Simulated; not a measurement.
# Moving the knobs of a GW run on CdS (Hawleyite)

A base run on CdS (Hawleyite), then changed inputs.

Main program and level: unnamed code; G0W0 on PBE, plane waves, PAW; PAW set soft_1.

### 1. The starting structure

Symmetry: F-43m, No. 216, cubic system. The conventional cell has a = 5.833 Å, b = 5.833 Å, c = 5.833 Å, α = 90.00°, β = 90.00°, γ = 90.00°. Nearest to Cd lie 4 S at 2.53 Å. Nearest to S lie 4 Cd at 2.53 Å. Farther neighbours and most contacts between anions are not listed.

The cell and positions come from the Crystallography Open Database and are kept as given unless a step says otherwise.

### 2. The base run: 4×4×4 mesh, 148 empty bands, screening to 120 eV, PAW set soft_1 files

G0W0 replaces the xc potential by the self-energy, built once from these orbitals. Only a window of levels is corrected, while the sums run over the empty bands that the input names. This step takes PAW set soft_1 files.

input.yaml reads:

```yaml
crystal:
  lattice:
    - [0.0, 2.9165, 2.9165]
    - [2.9165, 0.0, 2.9165]
    - [2.9165, 2.9165, 0.0]
  atoms:
    - { symbol: Cd, position: [0.0, 0.0, 0.0] }
    - { symbol: S, position: [0.25, 0.25, 0.25] }
kpoints:
  mp_grid: { grid: [4, 4, 4] }
hamiltonian:
  xc: pbe
  pseudopotentials: { kind: paw, paw: { folder: soft_1 } }
scf:
  occupations: { method: fixed }
gw:
  n_empty_bands: 148
  ecut_chi: 120
  qp_bands: [v2, c2]
  qp_kpoints: band_edges
  screening: { model: contour_deformation }
```

Command:

```bash
$ dft run input.yaml --threads 3 --pin off --max-ram 92160MiB --backend cuda --events-out ev --progress --plain --runs-dir out --devices 1 --max-vram 13GiB
```

Numbers of over 12 decimals in the logs are rounded to 6 here.

Log:

```text
GPUs: using 1 of 1 available (devices: 1).
Engine: dft, x86_64-unknown-linux-gnu
Pseudopotentials: kind: paw
Pseudopotential: Cd, paw, valence charge 20, recommended cutoff 420 eV (normal), soft_1/Cd.paw
Pseudopotential: S, paw, valence charge 6, recommended cutoff 420 eV (normal), soft_1/S.paw
Functional definition: PBE
  parameter kappa = 0.804
  parameter beta = 0.066725
  exchange = pbe_x(kappa = kappa, mu = beta*pi^2/3)
  correlation = pbe_c(beta = beta)
device memory: the entry about to start is reckoned to put 0.8 GiB on a device that reports 66.8 GiB free (of which the cap on the GPU budget leaves the run 13.0 GiB)
GPU FFT provider: cuFFT
GPU libraries: cuBLAS 13.8.2, cuFFT 12.4.0, cuSOLVER 12.3.4
Crystal: 2 atoms, lattice volume = 49.615 Å³
Basis set: ecut = 420 eV, 941 PW (Γ)
Bands: 17, of which v1, the nominal top of the filled ones, is band 13 counted from 1 (12 counted from 0)
Symmetry: 24 space group operations
Space group: F-43m (ITA 216), of the structure as read, at distance tolerance 3.7e-5 Å
k-points: 8 of 64 (time reversal used)
Non-local potential: Cd, projectors of the file, l = 0: 3, l = 1: 2, l = 2: 2, l = 3: 1
Non-local potential: S, projectors of the file, l = 0: 2, l = 1: 2, l = 2: 1
PAW form: soft (Blöchl's): semilocal exchange-correlation on the pseudo side does not see the compensation charge
PAW one-centre angular grid: Cd, 590 points (default); XC on 64 Gauss nodes
PAW one-centre angular grid: S, 110 points (default); XC on 64 Gauss nodes
Initial density: superposition of atomic densities (chi_scale 0.1, normalization cell, long waves kept (reshape's long-wave potential 0.00 eV rms))
Initial wavefunctions: pseudopotential atomic-orbital guess
GPU buffer pool allocated for 27000 grid points (all kernels)
GPU transforms: local potential and band sums: pruned to the plane-wave sphere, on 27×27×27
Functional: x = pbe(κ = 0.804, μ = 0.219515), c = pbe(β = 0.066725)
SCF iter   1: F=—  HF=-9157.928489 eV  |F-HF|=—  |Δ(HF+E_count)|=         —  Δρ=2.88e-2  dr2=3.71e-1  ethr=3.10e-3  ⟨swp⟩=5.4  Hψ=614  notcnv=0  defer=12
preconditioner: auto → none  [insulator: Δε(μ)=1.365 eV  Ē_g=12.585 eV  n_scr=14 (ndim 8)  ℏωp=22.4 eV  f_vac=0.063  ε∞_Penn≈4.2]
SCF iter   2: F=—  HF=-9157.843325 eV  |F-HF|=—  |Δ(HF+E_count)|=   8.52e-2  Δρ=1.19e-2  dr2=3.49e-2  ethr=1.43e-3  ⟨swp⟩=2.2  Hψ=283  notcnv=0  defer=13
SCF iter   3: F=—  HF=-9157.844917 eV  |F-HF|=—  |Δ(HF+E_count)|=   1.59e-3  Δρ=4.98e-3  dr2=6.28e-3  ethr=1.34e-4  ⟨swp⟩=2.9  Hψ=208  notcnv=0  defer=13
SCF iter   4: F=—  HF=-9157.846169 eV  |F-HF|=—  |Δ(HF+E_count)|=   1.25e-3  Δρ=7.80e-4  dr2=3.57e-4  ethr=2.42e-5  ⟨swp⟩=3.0  Hψ=227  notcnv=0  defer=13
[...]
E_nonlocal   = 154.535333
  E_hartree    = 1838.526203
  E_xc         = -245.852747
  E_vxc        = -279.262189  (∫ρ·V_xc dr)
  E_paw        = -4707.487193  (= ΣΔE_a)
  E_vpaw       = -566.204483  (= ΣTr[D̂ρ^β])
  E_aug_tail   = 0.000342  (compensation charges beyond the density's cutoff)
  E_ewald      = -2704.981299
  E_smearing   = -0.000000  (= −TS)
  E_closure    = -0.000000  (closes the sum)
  Σ components = -9157.846062   (vs F -9157.846062, Δ=0.00e0)
--- Band table (eV; the first three rows and the last of 8) ---
  k-point 0: bands = [... 9 lower, -0.3321, 6.9325, 6.9325, 6.9325, 8.0660, 13.4450, 13.4450, 13.4450]
  k-point 1: bands = [... 9 lower, -0.3278, 4.4366, 6.5355, 6.5355, 9.7015, 13.1967, 13.9480, 13.9480]
  k-point 2: bands = [... 9 lower, 0.0500, 2.5272, 6.1801, 6.1801, 9.9329, 13.9132, 13.9132, 14.3856]
  k-point 7: bands = [... 9 lower, 0.3012, 3.0274, 4.6649, 4.7431, 12.3472, 12.3512, 14.1428, 14.9590]
--- G₀W₀: contour deformation, 7 samples at zero and on the imaginary axis and 2 off it, 64 q-points, 148 empty bands' worth ---
  eigenvalues of the whole cell's RPA ε∞ on this k-mesh (on a slab, of 1 + 4πα/V) = 10.7478, 10.7478, 10.7478; static W/v taken at q = 0 is 0.093042
  bands read: the sum over 161 bands ends inside a degenerate multiplet in 1 slot, whose members it reads at an even weight; the widest, k=1: bands 161 to 162 (counted from 1) at 1/2 each
  gw.qp_kpoints: band_edges: 6 of 8 stored k-points solved, in 1 pass; an edge of the gap read off the rows below is read off those points alone
    valence top: of the k-points left out ik 5 came nearest to being solved in a further pass, in band 13 (counted from 1, as in the quasiparticle table): it holds the edge there only if its correction is more favourable than any solved in that band by at least 0.770 eV; those differ by 0.170 eV
    conduction bottom: of the k-points left out ik 4 came nearest to being solved in a further pass, in band 14 (counted from 1, as in the quasiparticle table): it holds the edge there only if its correction is more favourable than any solved in that band by at least 2.963 eV; those differ by 0.519 eV
    ik  band        ε_KS         Σx   Σc(E_QP)       V_xc       Z   E_QP_lin       E_QP  E_QP is
     0    12      6.9325   -21.0532     2.3634   -18.1238  0.7267     6.3469     6.3666  root
     0    13      6.9325   -21.0532     2.3634   -18.1238  0.7267     6.3469     6.3666  root
     0    14      8.0660    -8.4245    -3.8550   -12.3928  0.7633     8.1798     8.1792  root
     0    15     13.4450    -6.4456    -4.5549   -11.3159  0.7484    13.7654    13.7603  root
     1    12      6.5355   -20.4407     2.4437   -17.3946  0.7246     5.9096     5.9331  root
     1    13      6.5355   -20.4407     2.4437   -17.3946  0.7246     5.9096     5.9331  root
     1    14      9.7015    -8.5876    -4.0455   -12.8432  0.7554     9.9137     9.9117  root
     1    15     13.1967    -6.9756    -4.5269   -11.7346  0.7404    13.4315    13.4289  root
[...]
7    12      4.6649   -17.0538     2.7525   -13.5795  0.7076     3.9003     3.9431  root
     7    13      4.7431   -19.0587     2.9880   -15.3344  0.7089     3.9621     4.0068  root
     7    14     12.3472    -9.7616    -4.8823   -15.1687  0.7280    12.8899    12.8721  root
     7    15     12.3512    -7.3282    -4.0355   -11.4831  0.7511    12.4712    12.4706  root
[key lines of the parts left out:]
SCF converged after 7 iterations
Free energy (F): -9157.846062 eV
Fermi energy:    6.932550 eV
```

The job ended after 12 s (1 × NVIDIA H100 80GB HBM3 (shared by 6 runs) with 3 threads of AMD EPYC 7R13 (Zen 3), shared host; peak memory 1 GiB).

Numbers from this step:

| Item | Value |
| --- | --- |
| bands summed | 161 |
| RPA ε∞ on this mesh (eigenvalues) | 10.75, 10.75, 10.75 |
| plane waves in the screening matrix | 169 |
| q-points in the mesh | 64 |
| G0W0 gap on the mesh | 1.813 eV |
| k of the valence top | 0, 0, 0 |
| k of the conduction bottom | 0, 0, 0 |
| starting gap on the mesh | 1.133 eV |
| Z at the valence top | 0.7267 |
| Z at the conduction bottom | 0.7633 |
| least direct G0W0 gap on the computed points | 1.813 eV |

The gap on the mesh goes from 1.13 eV to 1.81 eV, a correction of +0.68 eV. Between the two edge states, bare exchange in place of the xc potential would open the gap by 6.90 eV, and correlation takes back 6.22 eV.

### 3. Variant: low screening cutoff

input.yaml, as its differences from that of step 2:

```diff
@@ -17,3 +17,3 @@
   n_empty_bands: 148
-  ecut_chi: 120
+  ecut_chi: 25
   qp_bands: [v2, c2]
```

Log:

```text
GPUs: using 1 of 1 available (devices: 1).
[...]
GPU FFT provider: cuFFT
GPU libraries: cuBLAS 13.8.2, cuFFT 12.4.0, cuSOLVER 12.3.4
Crystal: 2 atoms, lattice volume = 49.615 Å³
Basis set: ecut = 420 eV, 941 PW (Γ)
Bands: 17, of which v1, the nominal top of the filled ones, is band 13 counted from 1 (12 counted from 0)
[... 1 set-up line as in the run before ...]
[...]
k-points: 8 of 64 (time reversal used)
[...]
GPU buffer pool allocated for 27000 grid points (all kernels)
[...]
SCF iter   1: F=—  HF=-9157.928489 eV  |F-HF|=—  |Δ(HF+E_count)|=         —  Δρ=2.88e-2  dr2=3.71e-1  ethr=3.10e-3  ⟨swp⟩=5.4  Hψ=614  notcnv=0  defer=12
[...]
SCF iter   7: F=-9157.846062 eV  HF=-9157.846062 eV  |F-HF|=1.00e-8  |Δ(HF+E_count)|=   1.99e-7  Δρ=5.12e-6  dr2=8.23e-9  ethr=3.85e-10  ⟨swp⟩=5.6  Hψ=527  notcnv=0
SCF 1 converged in 7 iterations: F = -9157.846062 eV  dr2 = 8.23e-9
[...]
NSCF: frozen V_eff on 8 k-points
[...]
G₀W₀ screening: q 1/8
[... further progress lines ...]
[...]
SCF converged after 7 iterations
Free energy (F): -9157.846062 eV
[...]
Internal energy: -9157.846062 eV  (E = F + TS)
E sigma→0 (E₀):  -9157.846062 eV
Fermi energy:    6.932550 eV
[...]
--- Band table (eV; the first three rows and the last of 8) ---
  k-point 0: bands = [... 9 lower, -0.3321, 6.9325, 6.9325, 6.9325, 8.0660, 13.4450, 13.4450, 13.4450]
  k-point 1: bands = [... 9 lower, -0.3278, 4.4366, 6.5355, 6.5355, 9.7015, 13.1967, 13.9480, 13.9480]
  k-point 2: bands = [... 9 lower, 0.0500, 2.5272, 6.1801, 6.1801, 9.9329, 13.9132, 13.9132, 14.3856]
  k-point 7: bands = [... 9 lower, 0.3012, 3.0274, 4.6649, 4.7431, 12.3472, 12.3512, 14.1428, 14.9590]
[...]
`?` marks the rows in doubt; gw_qp.tsv's column doubts and the gw_qp event give each row's grounds
[...]
0    12      6.9325   -21.0532     2.7542   -18.1238  0.7469     6.7560     6.7574  root
     0    13      6.9325   -21.0532     2.7542   -18.1238  0.7469     6.7560     6.7574  root
     0    14      8.0660    -8.4245    -3.6487   -12.3928  0.7743     8.3906     8.3856  root
     0    15     13.4450    -6.4456    -4.2338   -11.3159  0.7561    14.1083    14.0814  root
     1    12      6.5355   -20.4407     2.8338   -17.3946  0.7437     6.3210     6.3231  root
     1    13      6.5355   -20.4407     2.8338   -17.3946  0.7437     6.3210     6.3231  root
     1    14      9.7015    -8.5876    -3.7426   -12.8432  0.7664    10.2302    10.2145  root
     1    15     13.1967    -6.9756    -4.2488   -11.7346  0.7493    13.7228    13.7069  root
[...]
6    15     11.2751    -8.7180    -3.9431   -13.3207  0.7634    11.9654    11.9346  root
     7    12      4.6649   -17.0538     3.0990   -13.5795  0.7215     4.2810     4.2896  root
     7    13      4.7431   -19.0587     3.2595   -15.3344  0.7237     4.2645     4.2783  root
     7    14     12.3472    -9.7616    -4.4327   -15.1687  0.7429    13.4450    13.3217  root ?
     7    15     12.3512    -7.3282    -3.9082   -11.4831  0.7591    12.6010    12.5979  root
```

It took 7.8 s on 1 × NVIDIA H100 80GB HBM3 (shared by 6 runs) with 3 threads; peak memory 1 GiB.

Against the base:

| setting | base | variant |
| --- | --- | --- |
| screening cutoff (eV) | 120 | 25 |

| quantity | variant | base |
| --- | --- | --- |
| starting gap on the mesh | 1.133 | 1.133 |
| G0W0 gap on the mesh | 1.628 | 1.813 |
| least direct G0W0 gap on the computed points | 1.628 | 1.813 |
| Z at the valence top | 0.747 | 0.727 |
| Z at the conduction bottom | 0.774 | 0.763 |

### 4. Variant: larger pair-density box

input.yaml, as its differences from that of step 3:

```diff
@@ -16,4 +16,4 @@
 gw:
-  n_empty_bands: 148
-  ecut_chi: 25
+  n_empty_bands: 112
+  ecut_chi: 100
   qp_bands: [v2, c2]
@@ -21 +21,2 @@
   screening: { model: contour_deformation }
+  ecutfock_ratio: 2
```

Log:

```text
GPUs: using 1 of 1 available (devices: 1).
[...]
GPU FFT provider: cuFFT
GPU libraries: cuBLAS 13.8.2, cuFFT 12.4.0, cuSOLVER 12.3.4
Crystal: 2 atoms, lattice volume = 49.615 Å³
Basis set: ecut = 420 eV, 941 PW (Γ)
Bands: 17, of which v1, the nominal top of the filled ones, is band 13 counted from 1 (12 counted from 0)
[... 1 set-up line as in the run before ...]
[...]
k-points: 8 of 64 (time reversal used)
[...]
GPU buffer pool allocated for 27000 grid points (all kernels)
[...]
SCF iter   1: F=—  HF=-9157.928489 eV  |F-HF|=—  |Δ(HF+E_count)|=         —  Δρ=2.88e-2  dr2=3.71e-1  ethr=3.10e-3  ⟨swp⟩=5.4  Hψ=614  notcnv=0  defer=12
[...]
SCF iter   7: F=-9157.846062 eV  HF=-9157.846062 eV  |F-HF|=1.00e-8  |Δ(HF+E_count)|=   1.99e-7  Δρ=5.12e-6  dr2=8.23e-9  ethr=3.85e-10  ⟨swp⟩=5.6  Hψ=527  notcnv=0
SCF 1 converged in 7 iterations: F = -9157.846062 eV  dr2 = 8.23e-9
[...]
G₀W₀ screening: q 1/8
[... further progress lines ...]
[...]
SCF converged after 7 iterations
Free energy (F): -9157.846062 eV
[...]
Internal energy: -9157.846062 eV  (E = F + TS)
E sigma→0 (E₀):  -9157.846062 eV
Fermi energy:    6.932550 eV
[...]
--- Band table (eV; the first three rows and the last of 8) ---
  k-point 0: bands = [... 9 lower, -0.3321, 6.9325, 6.9325, 6.9325, 8.0660, 13.4450, 13.4450, 13.4450]
  k-point 1: bands = [... 9 lower, -0.3278, 4.4366, 6.5355, 6.5355, 9.7015, 13.1967, 13.9480, 13.9480]
  k-point 2: bands = [... 9 lower, 0.0500, 2.5272, 6.1801, 6.1801, 9.9329, 13.9132, 13.9132, 14.3856]
  k-point 7: bands = [... 9 lower, 0.3012, 3.0274, 4.6649, 4.7431, 12.3472, 12.3512, 14.1428, 14.9590]
[...]
0    12      6.9325   -21.0532     2.4404   -18.1238  0.7276     6.4300     6.4437  root
     0    13      6.9325   -21.0532     2.4404   -18.1238  0.7276     6.4300     6.4437  root
     0    14      8.0660    -8.4245    -3.7962   -12.3928  0.7639     8.2394     8.2381  root
     0    15     13.4450    -6.4456    -4.5060   -11.3159  0.7487    13.8162    13.8092  root
     1    12      6.5355   -20.4407     2.5166   -17.3946  0.7254     5.9891     6.0060  root
     1    13      6.5355   -20.4407     2.5166   -17.3946  0.7254     5.9891     6.0060  root
     1    14      9.7015    -8.5876    -3.9844   -12.8432  0.7560     9.9763     9.9728  root
     1    15     13.1967    -6.9756    -4.4726   -11.7346  0.7409    13.4874    13.4831  root
[...]
7    12      4.6649   -17.0538     2.8052   -13.5795  0.7082     3.9613     3.9958  root
     7    13      4.7431   -19.0587     3.0397   -15.3344  0.7095     4.0222     4.0585  root
     7    14     12.3472    -9.7616    -4.8110   -15.1687  0.7287    12.9679    12.9434  root
     7    15     12.3512    -7.3282    -3.9897   -11.4831  0.7515    12.5176    12.5163  root
```

Run time: 11 s. Hardware: 1 × NVIDIA H100 80GB HBM3 (shared by 6 runs) with 3 threads; peak memory 1 GiB.

The G0W0 gap on the mesh is 1.794 eV.

Against the base:

| setting | base | variant |
| --- | --- | --- |
| empty bands | 148 | 112 |
| screening cutoff (eV) | 120 | 100 |
| ecutfock ratio | - | 2 |

| quantity | variant | base |
| --- | --- | --- |
| starting gap on the mesh | 1.133 | 1.133 |
| G0W0 gap on the mesh | 1.794 | 1.813 |
| least direct G0W0 gap on the computed points | 1.794 | 1.813 |
| Z at the valence top | 0.728 | 0.727 |
| Z at the conduction bottom | 0.764 | 0.763 |

### 5. What came out

```json
{"base": "1.81 eV, 12 s", "low screening cutoff": "1.63 eV, 7.8 s", "larger pair-density box": "1.79 eV, 11 s"}
```

What this shows: Low screening cutoff: the gap moves by −0.18 eV; such settings are too crude to quote. Larger pair-density box: the gap moves by −0.02 eV. The variant differs from the base in empty bands, screening cutoff and ecutfock ratio together, so the change can't be laid to one of them. All runs here use a coarse mesh and modest cutoffs; they test settings and are not final values. The 4×4×4 mesh is coarse for this cell (its supercell is 16 Å along the shortest edge). The RPA ε∞ on it, from the PBE start, is 10.75; such meshes misread the long-range screening, most where the gap is narrow. The many-body steps are scalar-relativistic: spin-orbit coupling is not in them.

[Paths, hosts, dates, memory and timing lines, banners, echoed tables and standing remarks are left out of the program output.]

[Logs are printed without paths, hosts, clocks, repeated set-up lines and the standing remarks that a program may print on its own settings, such as how far it seeks lower states.]

[Runs of the session that timed out or met a known fault of the program may be left out.]

[Cells called generated may have been cut or substituted from an entry of the Crystallography Open Database or the Materials Project.]

[Hosts, paths, dates, database ids (printed as entryN), source tags and the programs' standing remarks are cut or masked in the printed files.]
